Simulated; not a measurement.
# Li2Se (Fm-3m): converging a phonon calculation, part 2 of 3

Aim: how dense must the meshes and how high the cutoff be for the phonons of Li2Se (Fm-3m)?

DFT LDA, scalar-relativistic, plane waves, PAW.

So far, highest frequency on the path or at a solved wavevector (cm⁻¹): step 3 (the dispersion) 475; step 4 (q mesh 2×2×2) 475; step 5 (k-mesh 9×9×9, q mesh 3×3×3) 473. The relaxed cell has a = 5.849 Å (conventional setting).

### Step 6. Another k mesh, k-mesh 2×2×2, q mesh 2×2×2

The k mesh is changed to 2×2×2 on a small fixed q mesh, to find the coarsest that serves.

Input file input.yaml:

```yaml
crystal:
  lattice:
    - [0.0, 2.9244602819, 2.9244602819]
    - [2.9244602819, 0.0, 2.9244602819]
    - [2.9244602819, 2.9244602819, 0.0]
  atoms:
    - { symbol: Li, position: [0.25, 0.25, 0.25] }
    - { symbol: Li, position: [0.75, 0.75, 0.75] }
    - { symbol: Se, position: [0.0, 0.0, 0.0] }
kpoints:
  mp_grid: { grid: [2, 2, 2] }
hamiltonian:
  xc: lda
scf:
  occupations: { method: fixed }
output:
  eigenvalues: true
phonons:
  method: dfpt
  dielectric: true
  rigid_motions: translations
  qmesh: [2, 2, 2]
  temperatures: { t_max: 1000, t_step: 50 }
  qpath:
    path:
      - [[0.0, 0.0, 0.0], [0.5, 0.0, 0.5], [0.625, 0.25, 0.625]]
      - [[0.375, 0.375, 0.75], [0.0, 0.0, 0.0], [0.5, 0.5, 0.5], [0.5, 0.25, 0.75], [0.5, 0.0, 0.5]]
    npoints: 10
```

Command:

```console
dft run input.yaml --threads 4 --pin off --max-ram 7168MiB --backend cpu --events-out ev --progress --plain --runs-dir out
```

Numbers of over 12 decimals in the logs are rounded to 6 here.

Output:

```text
[...]
Crystal: 3 atoms, lattice volume = 50.023 Å³
Basis set: ecut = 420 eV, 941 PW (Γ), exchange–correlation on 60×60×60 points (8 copies of the dense FFT grid, shifted against one another)
Bands: 15, of which v1, the nominal top of the filled ones, is band 11 counted from 1 (10 counted from 0)
Symmetry: 48 space group operations
k-points: 5 of 8 (irreducible under 4 space group operations)
[...]
SCF iter   1: F=—  HF=-5789.765565 eV  |F-HF|=—  |Δ(HF+E_count)|=         —  Δρ=1.09e-2  dr2=7.98e-2  ethr=1.77e-3  ⟨swp⟩=3.8  Hψ=327  notcnv=0  defer=7
[...]
SCF iter   7: F=-5789.724155 eV  HF=-5789.724155 eV  |F-HF|=1.82e-11  |Δ(HF+E_count)|=  1.00e-10  Δρ=1.68e-7  dr2=1.07e-11  ethr=1.00e-12  ⟨swp⟩=5.8  Hψ=348  notcnv=0
SCF 1 converged in 7 iterations: F = -5789.724155 eV  dr2 = 1.07e-11
[...]
DFPT response loops at Γ: preconditioner auto → none (the input reference at scf.mixing.eps_inf says where Resta's filter doesn't serve); β = 0.50; Broyden in place of MSR1
── the response to a field inside a basis, on 4×4×4 k-points: an SCF that follows is theirs, and a resumed run solves both again ──
Bands: 12, of which v1, the nominal top of the filled ones, is band 11 counted from 1 (10 counted from 0)
k-points: 10 of 64 (irreducible under 12 space group operations)
[...]
Eigensolver: Dense (10 Hₖ)
SCF iter   1: F=—  HF=-5790.489055 eV  |F-HF|=—  |Δ(HF+E_count)|=         —  Δρ=8.87e-3  dr2=7.77e-2  ethr=1.00e-1
[...]
SCF iter   6: F=-5790.463751 eV  HF=-5790.463751 eV  |F-HF|=1.03e-8  |Δ(HF+E_count)|=   4.36e-7  Δρ=9.02e-6  dr2=4.66e-8  ethr=1.86e-8
SCF 1 converged in 6 iterations: F = -5790.463751 eV  dr2 = 4.66e-8
[...]
WARN: field response: ε∞ stands inside a basis, on 4×4×4 points; the force constants stand on the 2×2×2 k-mesh, whose period is 7.89 times the interband length at k = (0.0000, 0.0000, 0.0000), direct gap 3.374 eV, under 14: take them and everything formed from them as unconverged, and compare with a denser kpoints.mp_grid
[...]
SCF converged after 7 iterations
Free energy (F): -5789.724155 eV
[...]
Internal energy: -5789.724155 eV  (E = F + TS)
E sigma→0 (E₀):  -5789.724155 eV
Fermi energy:    4.081572 eV
[...]
--- Band table (eV; the first three rows and the last of 5) ---
  k-point 0: bands = [... 7 lower, -7.5494, 4.0816, 4.0816, 4.0816, 7.4557, 9.3966, 9.3966, 9.3966]
  k-point 1: bands = [... 7 lower, -7.1162, 0.7722, 3.4578, 3.4578, 9.2018, 9.7456, 9.7456, 12.0476]
  k-point 2: bands = [... 7 lower, -6.9880, 1.5364, 2.3876, 2.3876, 6.6194, 10.2157, 14.5915, 14.5915]
  k-point 4: bands = [... 7 lower, -6.9880, 1.5364, 2.3876, 2.3876, 6.6194, 10.2157, 14.5915, 14.5915]
--- Phonons (Γ-DFPT): 2 representative perturbations + reference, on 5 of 8 k-points (Σ response iterations 7) ---
  k mesh reduced under 4 symmetry operations, with k and −k counted as one. Each operation leaves every solved perturbation unchanged. A smaller set is not considered because the run solves the response to a homogeneous field
  ASR residual: 1.182e-4 → 0.000e0 eV/Å²; symmetrization residual: 5.542e-7 eV/Å²
  ASR residual per site (eV/Å²): 9.50e-6 9.50e-6 1.18e-4
  Γ frequencies (cm⁻¹): 0.00 0.00 0.00 247.18 247.18 247.18 364.13 364.13 364.13
  ε∞ (high-frequency dielectric tensor):
        4.451494     0.000000     0.000000
        0.000000     4.451494     0.000000
        0.000000     0.000000     4.451494
  ε⁰ (static dielectric tensor: ions relaxed, cell fixed):
        9.081475    -0.000000     0.000000
       -0.000000     9.081475     0.000000
        0.000000     0.000000     9.081475
  ε⁰ − ε∞ (ionic part):
        4.629981    -0.000000     0.000000
       -0.000000     4.629981     0.000000
        0.000000     0.000000     4.629981
  softest optical mode at Γ: 247.18 cm⁻¹; the repairs (sum rule, projections) moved no ω² at Γ by more than (0.78 cm⁻¹)²
  Born effective charges Z* (e; rows j = field, columns β = displacement):
    site 0:
         0.92124    0.00000   -0.00000
        -0.00000    0.92124    0.00000
        -0.00000    0.00000    0.92124
    site 1:
         0.92124   -0.00000   -0.00000
        -0.00000    0.92124   -0.00000
         0.00000   -0.00000    0.92124
    site 2:
        -1.84248    0.00000    0.00000
         0.00000   -1.84248    0.00000
        -0.00000    0.00000   -1.84248
  Z* charge neutrality: 8.959e-4 e pre-enforcement
  solved inside a basis spanned on kpoints, on 4×4×4 k-points, its susceptibility summed on 8×8×8: ε∞ is read to err by 1.1e-2, Z* by 1.7e-2 e (field_mesh: kpoints solves on kpoints); Z* is corrected for what the basis lacks
  optical modes at Γ without the LO–TO term, one row a degenerate level:
      ω (cm⁻¹)  modes    IR ((D/Å)²/amu)
        247.18      3            19.9030
        364.13      3             0.0000
  optical modes at Γ + LO–TO along q̂ = [1.0000, 0.0000, 0.0000]:
      ω (cm⁻¹)  modes    IR ((D/Å)²/amu)
        247.18      2            13.2686
        353.05      1             6.6343
        364.13      3             0.0000
  optical modes at Γ + LO–TO along q̂ = [0.0000, 1.0000, 0.0000]:
      ω (cm⁻¹)  modes    IR ((D/Å)²/amu)
        247.18      2            13.2686
        353.05      1             6.6343
        364.13      3             0.0000
  optical modes at Γ + LO–TO along q̂ = [0.0000, 0.0000, 1.0000]:
      ω (cm⁻¹)  modes    IR ((D/Å)²/amu)
        247.18      2            13.2686
        353.05      1             6.6343
        364.13      3             0.0000
--- Phonons (arbitrary-q DFPT): 3 irreducible q on the 2×2×2 mesh ---
[...]
interpolated dispersion: 63 rows × 9 modes
[...]
```

It took 5.4 s on 4 threads of Arm Neoverse V2, shared host; peak memory 0.46 GiB; 17 s of CPU time.

The run finished; it serves as a test, and its numbers are not taken as the result.

### Step 7. Another k mesh, k-mesh 4×4×4, q mesh 2×2×2

The k mesh is changed to 4×4×4 on a small fixed q mesh, to find the coarsest that serves.

input.yaml: that of step 6 with these lines changed.

```diff
@@ -10,3 +10,3 @@
 kpoints:
-  mp_grid: { grid: [2, 2, 2] }
+  mp_grid: { grid: [4, 4, 4] }
 hamiltonian:
```

Output:

```text
[...]
Crystal: 3 atoms, lattice volume = 50.023 Å³
Basis set: ecut = 420 eV, 941 PW (Γ), exchange–correlation on 60×60×60 points (8 copies of the dense FFT grid, shifted against one another)
Bands: 15, of which v1, the nominal top of the filled ones, is band 11 counted from 1 (10 counted from 0)
Symmetry: 48 space group operations
k-points: 18 of 64 (irreducible under 4 space group operations, time reversal used)
[...]
SCF iter   1: F=—  HF=-5790.461955 eV  |F-HF|=—  |Δ(HF+E_count)|=         —  Δρ=5.66e-3  dr2=5.60e-3  ethr=1.77e-3  ⟨swp⟩=3.9  Hψ=1182  notcnv=0  defer=18
[...]
SCF iter   8: F=-5790.450858 eV  HF=-5790.450858 eV  |F-HF|=0.00e0  |Δ(HF+E_count)|=  7.46e-11  Δρ=2.79e-8  dr2=1.98e-13  ethr=1.00e-12  ⟨swp⟩=4.9  Hψ=1031  notcnv=0
SCF 1 converged in 8 iterations: F = -5790.450858 eV  dr2 = 1.98e-13
[...]
Bands: 12, of which v1, the nominal top of the filled ones, is band 11 counted from 1 (10 counted from 0)
k-points: 10 of 64 (irreducible under 12 space group operations)
[...]
Eigensolver: Dense (10 Hₖ)
SCF iter   1: F=—  HF=-5790.463891 eV  |F-HF|=—  |Δ(HF+E_count)|=         —  Δρ=3.61e-4  dr2=1.15e-4  ethr=1.00e-1
[...]
SCF iter   5: F=-5790.463853 eV  HF=-5790.463853 eV  |F-HF|=2.13e-9  |Δ(HF+E_count)|=   2.81e-8  Δρ=4.40e-6  dr2=9.55e-9  ethr=9.46e-10
SCF 1 converged in 5 iterations: F = -5790.463853 eV  dr2 = 9.55e-9
[...]
SCF converged after 8 iterations
Free energy (F): -5790.450858 eV
[...]
Internal energy: -5790.450858 eV  (E = F + TS)
E sigma→0 (E₀):  -5790.450858 eV
Fermi energy:    3.844511 eV
[...]
--- Band table (eV; the first three rows and the last of 18) ---
  k-point 0: bands = [... 7 lower, -7.8225, 3.8445, 3.8445, 3.8445, 7.3701, 9.3493, 9.3493, 9.3493]
  k-point 1: bands = [... 7 lower, -7.6286, 1.8954, 3.5092, 3.5092, 8.5002, 9.9323, 9.9323, 10.8546]
  k-point 2: bands = [... 7 lower, -7.4082, 0.6340, 3.2426, 3.2426, 9.1316, 9.7024, 9.7024, 11.9399]
  k-point 17: bands = [... 7 lower, -7.2754, 1.7502, 1.7502, 1.8253, 8.9746, 10.2562, 12.0946, 12.0946]
[...]
ASR residual: 2.614e-5 → 0.000e0 eV/Å²; symmetrization residual: 2.199e-7 eV/Å²
  ASR residual per site (eV/Å²): 3.24e-6 3.24e-6 2.61e-5
  Γ frequencies (cm⁻¹): 0.00 0.00 0.00 300.41 300.41 300.41 364.72 364.72 364.72
  ε∞ (high-frequency dielectric tensor):
        4.452394    -0.000000     0.000000
       -0.000000     4.452394     0.000000
        0.000000     0.000000     4.452394
  ε⁰ (static dielectric tensor: ions relaxed, cell fixed):
        7.585916    -0.000000    -0.000000
       -0.000000     7.585916     0.000000
       -0.000000     0.000000     7.585916
  ε⁰ − ε∞ (ionic part):
        3.133522    -0.000000    -0.000000
       -0.000000     3.133522     0.000000
       -0.000000     0.000000     3.133522
[...]
Born effective charges Z* (e; rows j = field, columns β = displacement):
    site 0:
         0.92109   -0.00000   -0.00000
        -0.00000    0.92109   -0.00000
        -0.00000    0.00000    0.92109
    site 1:
         0.92109   -0.00000   -0.00000
        -0.00000    0.92109    0.00000
         0.00000   -0.00000    0.92109
    site 2:
        -1.84218    0.00000    0.00000
         0.00000   -1.84218    0.00000
        -0.00000   -0.00000   -1.84218
  Z* charge neutrality: 1.078e-3 e pre-enforcement
[...]
optical modes at Γ without the LO–TO term, one row a degenerate level:
      ω (cm⁻¹)  modes    IR ((D/Å)²/amu)
        300.41      3            19.8965
        364.72      3             0.0000
  optical modes at Γ + LO–TO along q̂ = [1.0000, 0.0000, 0.0000]:
      ω (cm⁻¹)  modes    IR ((D/Å)²/amu)
        300.41      2            13.2643
        364.72      3             0.0000
        392.12      1             6.6322
  optical modes at Γ + LO–TO along q̂ = [0.0000, 1.0000, 0.0000]:
      ω (cm⁻¹)  modes    IR ((D/Å)²/amu)
        300.41      2            13.2643
        364.72      3             0.0000
        392.12      1             6.6322
  optical modes at Γ + LO–TO along q̂ = [0.0000, 0.0000, 1.0000]:
      ω (cm⁻¹)  modes    IR ((D/Å)²/amu)
        300.41      2            13.2643
        364.72      3             0.0000
        392.12      1             6.6322
--- Phonons (arbitrary-q DFPT): 3 irreducible q on the 2×2×2 mesh ---
[...]
interpolated dispersion: 63 rows × 9 modes
[...]
```

The job ended after 8 s (4 threads; peak memory 0.42 GiB).

The run finished; it serves as a test, and its numbers are not taken as the result.

### Step 8. Another k mesh, k-mesh 6×6×6, q mesh 2×2×2

The k mesh is changed to 6×6×6 on a small fixed q mesh, to find the coarsest that serves.

input.yaml: that of step 7 with these lines changed.

```diff
@@ -10,3 +10,3 @@
 kpoints:
-  mp_grid: { grid: [4, 4, 4] }
+  mp_grid: { grid: [6, 6, 6] }
 hamiltonian:
```

Output:

```text
[...]
Crystal: 3 atoms, lattice volume = 50.023 Å³
Basis set: ecut = 420 eV, 941 PW (Γ), exchange–correlation on 60×60×60 points (8 copies of the dense FFT grid, shifted against one another)
Bands: 15, of which v1, the nominal top of the filled ones, is band 11 counted from 1 (10 counted from 0)
Symmetry: 48 space group operations
[...]
ω (cm⁻¹)  modes    IR ((D/Å)²/amu)
[...]
393.38      1             6.6280
  optical modes at Γ + LO–TO along q̂ = [0.0000, 0.0000, 1.0000]:
      ω (cm⁻¹)  modes    IR ((D/Å)²/amu)
        302.11      2            13.2560
        364.42      3             0.0000
        393.38      1             6.6280
--- Phonons (arbitrary-q DFPT): 3 irreducible q on the 2×2×2 mesh ---
[...]
interpolated dispersion: 63 rows × 9 modes
[...]
[key lines of the parts left out:]
SCF converged after 8 iterations
Free energy (F): -5790.464594 eV
Fermi energy:    3.835591 eV
```

The job ended after 15 s (4 threads; peak memory 0.49 GiB; 53 s of CPU time).

The highest optical mode at the zone centre (no LO-TO term) is 364.4 cm⁻¹, +0.0 cm⁻¹ against the base run.

The log warns of the k mesh: “the force constants stand on the 6×6×6 k-mesh, whose period is 13.40 times the interband length at k = (0.0000, 0.0000, 0.0000), direct gap 3.532 eV, under 14: take them and everything formed from them as unconverged”.

### Step 9. Another k mesh, q mesh 2×2×2

The k mesh is changed to 8×8×8 on a small fixed q mesh, to find the coarsest that serves.

input.yaml: that of step 8 with these lines changed.

```diff
@@ -10,3 +10,3 @@
 kpoints:
-  mp_grid: { grid: [6, 6, 6] }
+  mp_grid: { grid: [8, 8, 8] }
 hamiltonian:
```

Output:

```text
[...]
Crystal: 3 atoms, lattice volume = 50.023 Å³
Basis set: ecut = 420 eV, 941 PW (Γ), exchange–correlation on 60×60×60 points (8 copies of the dense FFT grid, shifted against one another)
Bands: 15, of which v1, the nominal top of the filled ones, is band 11 counted from 1 (10 counted from 0)
Symmetry: 48 space group operations
[...]
ω (cm⁻¹)  modes    IR ((D/Å)²/amu)
[...]
393.46      1             6.6280
  optical modes at Γ + LO–TO along q̂ = [0.0000, 0.0000, 1.0000]:
      ω (cm⁻¹)  modes    IR ((D/Å)²/amu)
        302.21      2            13.2559
        364.38      3             0.0000
        393.46      1             6.6280
--- Phonons (arbitrary-q DFPT): 3 irreducible q on the 2×2×2 mesh ---
[...]
interpolated dispersion: 63 rows × 9 modes
[...]
[key lines of the parts left out:]
SCF converged after 8 iterations
Free energy (F): -5790.465097 eV
Fermi energy:    3.835072 eV
```

The job ended after 26 s (4 threads; peak memory 0.64 GiB).

Frequencies (cm⁻¹) solved at each irreducible wavevector; negative means imaginary. Frequencies by wavevector, by row:

```csv
q in reciprocal lattice units,star,mode 1,mode 2,mode 3,mode 4,mode 5,mode 6,mode 7,mode 8,mode 9
0 0 0,1,0,0,0,302.2,302.2,302.2,364.4,364.4,364.4
0 0 -0.5,4,85.2,85.2,155.4,327.2,330.3,330.3,331.1,331.1,403.7
0 -0.5 -0.5,3,117.7,117.7,153.7,261,265.9,265.9,369.8,369.8,474.7
```

The highest optical mode at the zone centre (no LO-TO term) is 364.4 cm⁻¹, +0.0 cm⁻¹ against the base run.

### Step 10. Another k mesh, k-mesh 12×12×12, q mesh 2×2×2

The k mesh is changed to 12×12×12 on a small fixed q mesh, to find the coarsest that serves.

input.yaml: that of step 9 with these lines changed.

```diff
@@ -10,3 +10,3 @@
 kpoints:
-  mp_grid: { grid: [8, 8, 8] }
+  mp_grid: { grid: [12, 12, 12] }
 hamiltonian:
```

Output:

```text
[...]
Crystal: 3 atoms, lattice volume = 50.023 Å³
Basis set: ecut = 420 eV, 941 PW (Γ), exchange–correlation on 60×60×60 points (8 copies of the dense FFT grid, shifted against one another)
Bands: 15, of which v1, the nominal top of the filled ones, is band 11 counted from 1 (10 counted from 0)
Symmetry: 48 space group operations
[...]
ω (cm⁻¹)  modes    IR ((D/Å)²/amu)
[...]
393.49      1             6.6291
  optical modes at Γ + LO–TO along q̂ = [0.0000, 0.0000, 1.0000]:
      ω (cm⁻¹)  modes    IR ((D/Å)²/amu)
        302.22      2            13.2582
        364.38      3             0.0000
        393.49      1             6.6291
--- Phonons (arbitrary-q DFPT): 3 irreducible q on the 2×2×2 mesh ---
[...]
interpolated dispersion: 63 rows × 9 modes
[...]
[key lines of the parts left out:]
SCF converged after 8 iterations
Free energy (F): -5790.465126 eV
Fermi energy:    3.835033 eV
```

The job ended after 54 s (4 threads; peak memory 1.3 GiB; 3.5 min of CPU time).

The highest optical mode at the zone centre (no LO-TO term) is 364.4 cm⁻¹, +0.0 cm⁻¹ against the base run.

### Step 11. Comparing the runs

Times are for 4 threads of Arm Neoverse V2, shared host. The runs compared:

```csv
no.,k-mesh,lowest mode on the q mesh (acoustic modes at Γ apart) (cm⁻¹),highest frequency on the path or at a solved wavevector (cm⁻¹),time,memory (GiB)
1,6×6×6,85.18,474.7,15 s,0.49
2,8×8×8,85.23,474.7,26 s,0.64
3,12×12×12,85.23,474.7,54 s,1.3
```

The runs together. Phonon density of states against wavenumber; read off at these points; values in 1/cm⁻¹/cell:

```csv
wavenumber (cm⁻¹),6×6×6,8×8×8,12×12×12
2,1.0e-5,1.0e-5,1.0e-5
18,3.0e-4,3.0e-4,3.0e-4
28,8.8e-4,8.8e-4,8.8e-4
42,0.00251,0.00251,0.00251
52,0.00433,0.00432,0.00432
68,0.00925,0.00924,0.00924
78,0.0160,0.0160,0.0160
92,0.0366,0.0366,0.0366
108,0.0438,0.0438,0.0438
112,0.0463,0.0463,0.0463
118,0.0440,0.0440,0.0440
132,0.0162,0.0162,0.0162
142,0.0702,0.0701,0.0701
158,1.7e-4,1.7e-4,1.6e-4
168,0,0,0
182,0,0,0
198,0,0,0
208,0,0,0
222,0,0,0
232,0,0,0
248,0.00298,0.00293,0.00293
258,0.0304,0.0304,0.0304
272,0.0359,0.0359,0.0359
278,0.0464,0.0463,0.0463
282,0.0452,0.0452,0.0452
298,0.0374,0.0374,0.0374
312,0.0326,0.0326,0.0326
322,0.0357,0.0357,0.0357
338,0.0222,0.0223,0.0223
348,0.0438,0.0438,0.0438
362,0.0553,0.0554,0.0554
372,0.0364,0.0365,0.0365
388,0.0165,0.0166,0.0166
402,0.0310,0.0312,0.0312
408,0.0314,0.0313,0.0313
412,0.0225,0.0225,0.0225
428,0.0163,0.0163,0.0163
438,0.0115,0.0115,0.0115
452,0.00722,0.00722,0.00722
462,0.00484,0.00483,0.00483
478,0,0,0
```

The runs together, line C_V. Table of C_V, 6×6×6 = 8×8×8 = 12×12×12 by temperature:

```csv
temperature (K),"C_V, 6×6×6 = 8×8×8 = 12×12×12 (J/mol-atom/K)"
0,0
50,4.00
100,9.99
150,15.0
200,18.2
250,20.2
300,21.5
350,22.3
400,22.9
450,23.3
500,23.6
550,23.8
600,24.0
650,24.1
700,24.2
750,24.3
800,24.4
850,24.5
900,24.5
950,24.6
1000,24.6
```

(Continued in part 3 of 3.)

[Logs are printed without paths, hosts, clocks, repeated set-up lines and the standing remarks that a program may print on its own settings, such as how far it seeks lower states.]

[Hosts, paths, dates, database ids (printed as entryN), source tags and the programs' standing remarks are cut or masked in the printed files.]
